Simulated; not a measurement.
# Phonon-limited resistivity of LaB6 (Pm-3m)

Wanted: the electron–phonon coupling λ, α²F(ω) and the phonon-limited resistivity of LaB6 (Pm-3m), on meshes from cheap to dear.

Program: an electronic-structure code. Level of theory: DFT PBE, scalar-relativistic, plane waves, PAW; PAW set soft_1. Results are calculated unless marked as measured.

Experimental background.

For LaB6 (literature value), “Screened moments and extrinsic in-gap states in samarium hexaboride” (2018, pmc:5906653) quotes earlier work: Sommerfeld coefficient γ (Sommerfeld constant of non-magnetic analog) 2 mJ/(mol K²).

## Step 1: Set-up

Symmetry: Pm-3m, No. 221, cubic system. Conventional cell: a = 4.157 Å, b = 4.157 Å, c = 4.157 Å, α = 90.00°, β = 90.00°, γ = 90.00°. Nearest to La lie 24 B at 3.05 Å. Nearest to B lie 6 B at 1.64 to 2.51 Å and 4 La at 3.05 Å. Farther neighbours are not listed.

## Step 2: Relaxing cell and atoms

The structure is brought to rest under this functional.

input.yaml reads:

```yaml
crystal:
  lattice:
    - [4.157, 0.0, 0.0]
    - [0.0, 4.157, 0.0]
    - [0.0, 0.0, 4.157]
  atoms:
    - { symbol: La, position: [0.0, 0.0, 0.0] }
    - { symbol: B, position: [0.1975, 0.5, 0.5] }
    - { symbol: B, position: [0.5, 0.1975, 0.5] }
    - { symbol: B, position: [0.8025, 0.5, 0.5] }
    - { symbol: B, position: [0.5, 0.8025, 0.5] }
    - { symbol: B, position: [0.5, 0.5, 0.1975] }
    - { symbol: B, position: [0.5, 0.5, 0.8025] }
kpoints:
  mp_grid: { grid: [6, 6, 6] }
hamiltonian:
  xc: pbe
  pseudopotentials: { kind: paw, paw: { folder: soft_1 } }
scf:
  occupations: { method: gaussian, width: 0.1 }
output:
  forces: true
  stress: true
  eigenvalues: true
relax:
  adjacent_minimum: "off"
  f_tol: 0.005
  max_steps: 80
  cell: { stress_tol: 0.05 }
```

Run with:

```sh
$ dft run input.yaml --threads 8 --pin off --max-ram 20480MiB --backend cpu --events-out ev --progress --plain --runs-dir out
```

Numbers of over 12 decimals in the logs are rounded to 6 here.

Log:

```text
Engine: dft, aarch64-unknown-linux-gnu
Pseudopotentials: kind: paw
Pseudopotential: La, paw, valence charge 11, recommended cutoff 420 eV (normal), soft_1/La.paw
Pseudopotential: B, paw, valence charge 3, recommended cutoff 420 eV (normal), soft_1/B.paw
Functional definition: PBE
  parameter kappa = 0.804
  parameter beta = 0.066725
  exchange = pbe_x(kappa = kappa, mu = beta*pi^2/3)
  correlation = pbe_c(beta = beta)
Crystal: 7 atoms, lattice volume = 71.836 Å³
Basis set: ecut = 420 eV, 1365 PW (Γ), exchange–correlation on 60×60×60 points (8 copies of the dense FFT grid, shifted against one another)
Bands: 22, of which v1, the nominal top of the filled ones, is band 15 counted from 1 (14 counted from 0)
Symmetry: 48 space group operations
Space group: Pm-3m (ITA 221), of the structure as read, at distance tolerance 4.2e-5 Å
k-points: 20 of 216
Non-local potential: La, projectors of the file, l = 0: 3, l = 1: 2, l = 2: 2, l = 3: 3
Non-local potential: B, projectors of the file, l = 0: 2, l = 1: 2, l = 2: 1
PAW form: soft (Blöchl's): semilocal exchange-correlation on the pseudo side does not see the compensation charge
PAW one-centre angular grid: La, 590 points (default); XC on 64 Gauss nodes
PAW one-centre angular grid: B, 110 points (default); XC on 64 Gauss nodes
Initial density: superposition of atomic densities (chi_scale 0.1, normalization cell, long waves kept (reshape's long-wave potential 0.00 eV rms))
Initial wavefunctions: pseudopotential atomic-orbital guess
Functional: x = pbe(κ = 0.804, μ = 0.219515), c = pbe(β = 0.066725)
SCF iter   1: F=—  HF=-7191.991681 eV  |F-HF|=—  |Δ(HF+E_count)|=         —  Δρ=7.11e-2  dr2=7.12e0  ethr=3.10e-3  ⟨swp⟩=5.3  Hψ=2146  notcnv=0
preconditioner: auto → Kerker (q_TF=auto, 2.345 Å⁻¹)  [metal: Δε(μ)=0.002 eV  Ē_g=11.841 eV  σ=0.100 eV  W_gap=0.01  n_scr=18 (ndim 8)  ℏωp=22.8 eV  f_vac=0.000  D(μ)=1.20/eV (n_scr^D=6)]
SCF iter   2: F=—  HF=-7190.488458 eV  |F-HF|=—  |Δ(HF+E_count)|=    1.50e0  Δρ=4.05e-2  dr2=2.52e0  ethr=3.10e-3  ⟨swp⟩=3.4  Hψ=974  notcnv=0  defer=26
preconditioner: auto → Resta (q_TF=auto, 2.345 Å⁻¹)  ε∞=5.1  [insulator: Δε(μ)=0.168 eV  Ē_g=11.199 eV  σ=0.100 eV  W_gap=0.60  n_scr=18 (ndim 8)  ℏωp=22.8 eV  f_vac=0.000  D(μ)=1.35/eV (n_scr^D=6)  ε∞_Penn≈5.1]
SCF iter   3: F=—  HF=-7189.704608 eV  |F-HF|=—  |Δ(HF+E_count)|=   7.84e-1  Δρ=5.65e-3  dr2=1.97e-2  ethr=3.10e-3  ⟨swp⟩=4.5  Hψ=960  notcnv=0  defer=26
SCF iter   4: F=—  HF=-7189.707508 eV  |F-HF|=—  |Δ(HF+E_count)|=   2.90e-3  Δρ=3.09e-3  dr2=1.33e-2  ethr=6.81e-5  ⟨swp⟩=2.7  Hψ=1041  notcnv=0  defer=27
SCF iter   5: F=—  HF=-7189.704172 eV  |F-HF|=—  |Δ(HF+E_count)|=   3.34e-3  Δρ=1.08e-3  dr2=1.46e-3  ethr=4.58e-5  ⟨swp⟩=2.8  Hψ=749  notcnv=0  defer=27
SCF iter   6: F=—  HF=-7189.703954 eV  |F-HF|=—  |Δ(HF+E_count)|=   2.18e-4  Δρ=9.64e-5  dr2=7.49e-6  ethr=5.02e-6  ⟨swp⟩=2.1  Hψ=794  notcnv=0  defer=27
SCF iter   7: F=—  HF=-7189.703897 eV  |F-HF|=—  |Δ(HF+E_count)|=   5.72e-5  Δρ=2.02e-5  dr2=5.08e-7  ethr=2.58e-8  ⟨swp⟩=2.0  Hψ=710  notcnv=0  defer=27
SCF iter   8: F=-7189.703897 eV  HF=-7189.703897 eV  |F-HF|=1.24e-10  |Δ(HF+E_count)|=   2.31e-8  Δρ=1.74e-6  dr2=2.35e-9  ethr=3.45e-10  ⟨swp⟩=11.6  Hψ=2493  notcnv=0
SCF 1 converged in 8 iterations: F = -7189.703897 eV  dr2 = 2.35e-9
  greatest PAW one-centre occupation: 0.969 electrons in one spin orbital (limit 2), on the La atom at site 0 (counted from 0), in its partial waves of l = 0
relax step   1: F+E_penalty+E_count = -7189.70389671 eV  Δ(F+E_penalty+E_count) = +0.000e0 eV  max|allowed force component| = 5.922e-1 eV/Å  Δτ_max = 0.0000 Å  P = -0.679 GPa  Ω = 71.836 Å³  (8 SCF iters, dr2 threshold 1.00e-7 eV, accepted)
Crystal: 7 atoms, lattice volume = 71.905 Å³
Initial density: handed on by an earlier stage of this run
Initial wavefunctions: those handed on with the density
iter 1 solved again at ethr=1.00e-5 eV; its pass at ethr=3.10e-3 eV (dr2=2.90e-3 eV) is discarded
SCF iter   1: F=—  HF=-7189.716961 eV  |F-HF|=—  |Δ(HF+E_count)|=         —  Δρ=1.71e-3  dr2=3.19e-3  ethr=1.00e-5  ⟨swp⟩=1.5  Hψ=2119  notcnv=0
preconditioner: auto → Kerker (q_TF=auto, 2.345 Å⁻¹)  [metal: Δε(μ)=0.084 eV  Ē_g=10.506 eV  σ=0.100 eV  W_gap=0.43  n_scr=18 (ndim 8)  ℏωp=22.8 eV  f_vac=0.000  D(μ)=1.18/eV (n_scr^D=6)]
SCF iter   2: F=—  HF=-7189.716125 eV  |F-HF|=—  |Δ(HF+E_count)|=   8.36e-4  Δρ=9.23e-4  dr2=9.40e-4  ethr=1.00e-5  ⟨swp⟩=2.0  Hψ=564  notcnv=0
SCF iter   3: F=—  HF=-7189.715774 eV  |F-HF|=—  |Δ(HF+E_count)|=   3.51e-4  Δρ=4.90e-5  dr2=9.62e-7  ethr=3.24e-6  ⟨swp⟩=2.1  Hψ=640  notcnv=0
SCF iter   4: F=—  HF=-7189.715715 eV  |F-HF|=—  |Δ(HF+E_count)|=   5.93e-5  Δρ=1.68e-5  dr2=1.21e-7  ethr=2.41e-9  ⟨swp⟩=7.0  Hψ=2221  notcnv=0
SCF iter   5: F=-7189.715715 eV  HF=-7189.715715 eV  |F-HF|=5.05e-10  |Δ(HF+E_count)|=   2.64e-8  Δρ=1.81e-6  dr2=2.70e-9  ethr=4.18e-10  ⟨swp⟩=2.0  Hψ=1287  notcnv=0
SCF 2 converged in 5 iterations: F = -7189.715715 eV  dr2 = 2.70e-9
relax step   2: F+E_penalty+E_count = -7189.71571507 eV  Δ(F+E_penalty+E_count) = -1.182e-2 eV  max|allowed force component| = 3.132e-1 eV/Å  Δτ_max = 0.0045 Å  P = -0.691 GPa  Ω = 71.905 Å³  energy of the carried Pulay correction = -6.688e-5 eV  (5 SCF iters, dr2 threshold 7.00e-7 eV, accepted)
Crystal: 7 atoms, lattice volume = 71.602 Å³
iter 1 solved again at ethr=2.22e-5 eV; its pass at ethr=3.10e-3 eV (dr2=6.44e-3 eV) is discarded
SCF iter   1: F=—  HF=-7189.723284 eV  |F-HF|=—  |Δ(HF+E_count)|=         —  Δρ=2.14e-3  dr2=6.98e-3  ethr=2.22e-5  ⟨swp⟩=1.1  Hψ=2236  notcnv=0
preconditioner: auto → Kerker (q_TF=auto, 2.347 Å⁻¹)  [metal: Δε(μ)=0.072 eV  Ē_g=10.554 eV  σ=0.100 eV  W_gap=0.38  n_scr=18 (ndim 8)  ℏωp=22.8 eV  f_vac=0.000  D(μ)=1.30/eV (n_scr^D=6)]
SCF iter   2: F=—  HF=-7189.721655 eV  |F-HF|=—  |Δ(HF+E_count)|=   1.63e-3  Δρ=1.12e-3  dr2=1.96e-3  ethr=2.22e-5  ⟨swp⟩=2.0  Hψ=619  notcnv=0
SCF iter   3: F=—  HF=-7189.720996 eV  |F-HF|=—  |Δ(HF+E_count)|=   6.59e-4  Δρ=7.54e-5  dr2=5.20e-6  ethr=6.75e-6  ⟨swp⟩=2.0  Hψ=644  notcnv=0
SCF iter   4: F=—  HF=-7189.720934 eV  |F-HF|=—  |Δ(HF+E_count)|=   6.18e-5  Δρ=3.70e-5  dr2=1.01e-6  ethr=2.41e-9  ⟨swp⟩=8.0  Hψ=2414  notcnv=0
SCF iter   5: F=-7189.720934 eV  HF=-7189.720934 eV  |F-HF|=9.78e-9  |Δ(HF+E_count)|=   8.17e-8  Δρ=5.42e-6  dr2=2.02e-8  ethr=2.41e-9  ⟨swp⟩=5.0  Hψ=1842  notcnv=0
SCF 3 converged in 5 iterations: F = -7189.720934 eV  dr2 = 2.02e-8
relax step   3: F+E_penalty+E_count = -7189.72093402 eV  Δ(F+E_penalty+E_count) = -5.219e-3 eV  max|allowed force component| = 4.739e-3 eV/Å  Δτ_max = 0.0049 Å  P = +0.272 GPa  Ω = 71.602 Å³  energy of the carried Pulay correction = +2.254e-4 eV  (5 SCF iters, dr2 threshold 7.00e-7 eV, accepted)
[...]
relax step   4: F+E_penalty+E_count = -7189.72088602 eV  Δ(F+E_penalty+E_count) = +4.800e-5 eV  max|allowed force component| = 3.677e-3 eV/Å  Δτ_max = 0.0001 Å  P = -0.067 GPa  Ω = 71.740 Å³  energy of the carried Pulay correction = +9.173e-5 eV  (4 SCF iters, dr2 threshold 1.85e-7 eV, accepted)
[...]
relax step   5: F+E_penalty+E_count = -7189.72092074 eV  Δ(F+E_penalty+E_count) = -3.472e-5 eV  max|allowed force component| = 1.198e-4 eV/Å  Δτ_max = 0.0001 Å  P = -0.001 GPa  Ω = 71.712 Å³  energy of the carried Pulay correction = +1.194e-4 eV  (3 SCF iters, dr2 threshold 1.13e-8 eV, accepted)
Initial wavefunctions: pseudopotential atomic-orbital guess (no wavefunctions were taken with the density)
iter 1 solved again at ethr=4.12e-8 eV; its pass at ethr=3.10e-3 eV (dr2=1.19e-5 eV) is discarded
SCF iter   1: F=—  HF=-7189.720839 eV  |F-HF|=—  |Δ(HF+E_count)|=         —  Δρ=5.19e-6  dr2=7.39e-9  ethr=4.12e-8  ⟨swp⟩=4.3  Hψ=3509  notcnv=0
preconditioner: auto → Kerker (q_TF=auto, 2.346 Å⁻¹)  [metal: Δε(μ)=0.076 eV  Ē_g=10.516 eV  σ=0.100 eV  W_gap=0.39  n_scr=18 (ndim 8)  ℏωp=22.8 eV  f_vac=0.000  D(μ)=1.27/eV (n_scr^D=6)]
SCF iter   2: F=—  HF=-7189.720780 eV  |F-HF|=—  |Δ(HF+E_count)|=   5.90e-5  Δρ=2.98e-6  dr2=3.23e-9  ethr=2.55e-11  ⟨swp⟩=2.4  Hψ=748  notcnv=0
SCF iter   3: F=—  HF=-7189.720780 eV  |F-HF|=—  |Δ(HF+E_count)|=   2.44e-9  Δρ=4.14e-7  dr2=2.05e-10  ethr=1.11e-11  ⟨swp⟩=2.4  Hψ=732  notcnv=0
SCF iter   4: F=-7189.720780 eV  HF=-7189.720780 eV  |F-HF|=8.19e-12  |Δ(HF+E_count)|=  1.18e-11  Δρ=1.60e-7  dr2=1.03e-11  ethr=1.00e-12  ⟨swp⟩=5.5  Hψ=1635  notcnv=0
SCF 6 converged in 4 iterations: F = -7189.720780 eV  dr2 = 1.03e-11
relax step   6: F+E_penalty+E_count = -7189.72077987 eV  Δ(F+E_penalty+E_count) = +1.409e-4 eV  max|allowed force component| = 6.354e-5 eV/Å  Δτ_max = 0.0000 Å  P = -0.000 GPa  Ω = 71.712 Å³  stress off target by 2.03e-4 GPa  SCF on the basis re-selected at this cell (its energy is not comparable with the rows above)  (4 SCF iters)
basis re-selected at this cell: Δ(F+E_penalty+E_count) = +1.409e-4 eV, ΔP = +0.001 GPa vs the last step (what re-selecting the basis moved, of the pressure what is left beyond the Pulay correction that the steps carried, after the strain that the cell walked since its last selection, with what the two solves' SCF thresholds leave and, on support functions, any second-order correction that the steps lacked; it is no m [...]
SCF converged after 4 iterations
Free energy (F): -7189.720780 eV
Harris-Foulkes:  -7189.720780 eV  (|F-HF|=8.19e-12)
Internal energy: -7189.714447 eV  (E = F + TS)
E sigma→0 (E₀):  -7189.717613 eV
Entropy (-TS):   -0.006333 eV (-0.905 meV/atom)
Fermi energy:    12.105669 eV
--- Per-component energies (eV) ---
  E_band       = 47.108485
  E_kinetic    = 488.476894
  E_local      = -352.144296  (includes V_loc(G=0)·N_el)
  E_nonlocal   = 136.220213
  E_hartree    = 122.350236
  E_xc         = -342.018496
  E_vxc        = -379.635309  (∫ρ·V_xc dr)
  E_paw        = -5887.225630  (= ΣΔE_a)
  E_vpaw       = -90.509504  (= ΣTr[D̂ρ^β])
  E_aug_tail   = 0.000036  (compensation charges beyond the density's cutoff)
  E_ewald      = -1355.373404
  E_smearing   = -0.006333  (= −TS)
  E_closure    = 0.000000  (closes the sum)
  Σ components = -7189.720780   (vs F -7189.720780, Δ=0.00e0)
--- Forces (eV/Å), atoms counted from 1 ---
  atom   1  La     0.00000000    -0.00000000     0.00000000
  atom   2  B      0.00006354     0.00000000     0.00000000
  atom   3  B     -0.00000000     0.00006354     0.00000000
  atom   4  B     -0.00006354     0.00000000    -0.00000000
  atom   5  B      0.00000000    -0.00006354    -0.00000000
  atom   6  B      0.00000000     0.00000000     0.00006354
  atom   7  B     -0.00000000    -0.00000000    -0.00006354
  max |Σ_I F_I| component: 9.24e-18 eV/Å
--- Stress (GPa, compression-positive) ---
       -0.000203      -0.000000       0.000000
       -0.000000      -0.000203       0.000000
        0.000000       0.000000      -0.000203
  P = ⅓ Tr σ = -0.0002 GPa (-0.002 kbar)
--- Band table (eV; the first three rows and the last of 20) ---
  k-point 0: bands = [... 11 lower, 10.2297, 10.2297, 10.2297, 12.2861, 12.2861, 12.2861, 13.5980, 13.5980, ... 3 higher]
  k-point 1: bands = [... 11 lower, 9.5918, 9.5918, 10.3150, 11.2764, 12.9771, 12.9771, 13.6296, 13.9049, ... 3 higher]
  k-point 2: bands = [... 11 lower, 8.8816, 8.8816, 10.1017, 10.5031, 13.5437, 13.5437, 13.5882, 14.0512, ... 3 higher]
  k-point 19: bands = [... 11 lower, 9.6937, 9.6937, 9.6937, 13.5149, 13.7913, 13.7913, 13.7913, 13.8070, ... 3 higher]
--- Relaxed structure (5 steps of the walk, 5 accepted, 1 SCFs on fresh bases) ---
  F+E_penalty+E_count = -7189.72077987 eV   max|allowed force component| = 6.354e-5 eV/Å   (the final SCF, on the basis selected at the relaxed cell)
  cell:  # Å, volume = 71.7118 Å³
    - [4.154609, 0, 0]
    - [0, 4.154609, 0.0]
    - [0, 0.0, 4.154609]
  atoms:
    - { symbol: La, position: [0, 0, 0] }
    - { symbol: B, position: [0.199756, 0.5, 0.5] }
    - { symbol: B, position: [0.5, 0.199756, 0.5] }
    - { symbol: B, position: [0.800244, 0.5, 0.5] }
    - { symbol: B, position: [0.5, 0.800244, 0.5] }
    - { symbol: B, position: [0.5, 0.5, 0.199756] }
    - { symbol: B, position: [0.5, 0.5, 0.800244] }
```

Wall time 7.7 s (8 threads of Arm Neoverse N1, shared host); peak memory 0.44 GiB; 46 s of CPU time.

Step by step:

| step | energy less that of the first step (eV) | largest force component (eV/Å) | pressure (GPa) | volume (Å³) |
| --- | --- | --- | --- | --- |
| 1 | 0.0000 | 0.5922 | -0.68 | 71.84 |
| 2 | -0.0118 | 0.3132 | -0.69 | 71.91 |
| 3 | -0.0170 | 0.0047 | 0.27 | 71.60 |
| 4 | -0.0170 | 0.0037 | -0.07 | 71.74 |
| 5 | -0.0170 | 0.0001 | 0.00 | 71.71 |
| 6* | -0.0169 | 0.0001 | 0.00 | 71.71 |

Relaxation steps marked * repeat the geometry before them on a plane-wave basis chosen anew for their cell, so energy and pressure can jump there.

Forces are held to the 48 operations that the run works with; a distortion that breaks them can't arise in this run.

```csv
"conventional cell, symmetrised",before,after,change
a (Å),4.157,4.155,-0.1 %
b (Å),4.157,4.155,-0.1 %
c (Å),4.157,4.155,-0.1 %
volume (Å³/atom),10.26,10.24,-0.2 %
```

This step gave:

- pressure: -2.03e-4 GPa
- volume per atom: 10.24 Å³/atom
- metallic on mesh: yes
- gap on the k-mesh: 0 eV

The largest force is now 6.4e-5 eV/Å and the largest stress component 2.0e-4 GPa.

## Step 3: Relaxing tightly for phonons

No force is left; the cell is relaxed once more with another smearing and tight thresholds.

input.yaml, the sections that differ from step 2:

```yaml
crystal:
  lattice:
    - [4.1546086034, 0.0, 0.0]
    - [0.0, 4.1546086034, 0.0]
    - [0.0, 0.0, 4.1546086034]
  atoms:
    - { symbol: La, position: [0.0, 0.0, 0.0] }
    - { symbol: B, position: [0.1997557162, 0.5, 0.5] }
    - { symbol: B, position: [0.5, 0.1997557162, 0.5] }
    - { symbol: B, position: [0.8002442838, 0.5, 0.5] }
    - { symbol: B, position: [0.5, 0.8002442838, 0.5] }
    - { symbol: B, position: [0.5, 0.5, 0.1997557162] }
    - { symbol: B, position: [0.5, 0.5, 0.8002442838] }
scf:
  occupations: { method: methfessel_paxton, width: 0.2 }
relax:
  adjacent_minimum: "off"
  f_tol: 0.001
  max_steps: 60
  cell: { stress_tol: 0.01 }
# kpoints, hamiltonian, output: as in step 2
```

Log:

```text
[the first part of the log is left out]
--- Forces (eV/Å), atoms counted from 1 ---
  atom   1  La    -0.00000000     0.00000000    -0.00000000
  atom   2  B     -0.00008153    -0.00000000     0.00000000
  atom   3  B     -0.00000000    -0.00008153    -0.00000000
  atom   4  B      0.00008153     0.00000000    -0.00000000
  atom   5  B      0.00000000     0.00008153     0.00000000
  atom   6  B      0.00000000     0.00000000    -0.00008153
  atom   7  B     -0.00000000    -0.00000000     0.00008153
[...]
--- Relaxed structure (3 steps of the walk, 3 accepted, 1 SCFs on fresh bases) ---
[...]
cell:  # Å, volume = 71.7112 Å³
    - [4.154597, 0, 0]
    - [0, 4.154597, 0.0]
    - [0, 0.0, 4.154597]
  atoms:
    - { symbol: La, position: [0, 0, 0] }
    - { symbol: B, position: [0.199776, 0.5, 0.5] }
    - { symbol: B, position: [0.5, 0.199776, 0.5] }
    - { symbol: B, position: [0.800224, 0.5, 0.5] }
    - { symbol: B, position: [0.5, 0.800224, 0.5] }
    - { symbol: B, position: [0.5, 0.5, 0.199776] }
    - { symbol: B, position: [0.5, 0.5, 0.800224] }
[key lines of the parts left out:]
P = ⅓ Tr σ = 0.0015 GPa (0.015 kbar)
```

It took 4.9 s on 8 threads; peak memory 0.44 GiB; 28 s of CPU time.

Little changed from the start: no atom moved by 0.005 Å and no cell edge by 0.1 %.

This step gave:

```yaml
pressure: 0.001517 GPa
```

The largest force is now 8.2e-5 eV/Å and the largest stress component 0.0015 GPa, small enough for phonons.

(Part 1 of 4 ends here.)

[Logs are printed without paths, hosts, clocks, repeated set-up lines and the standing remarks that a program may print on its own settings, such as how far it seeks lower states.]

[Hosts, paths, dates, database ids (printed as entryN), source tags and the programs' standing remarks are cut or masked in the printed files.]
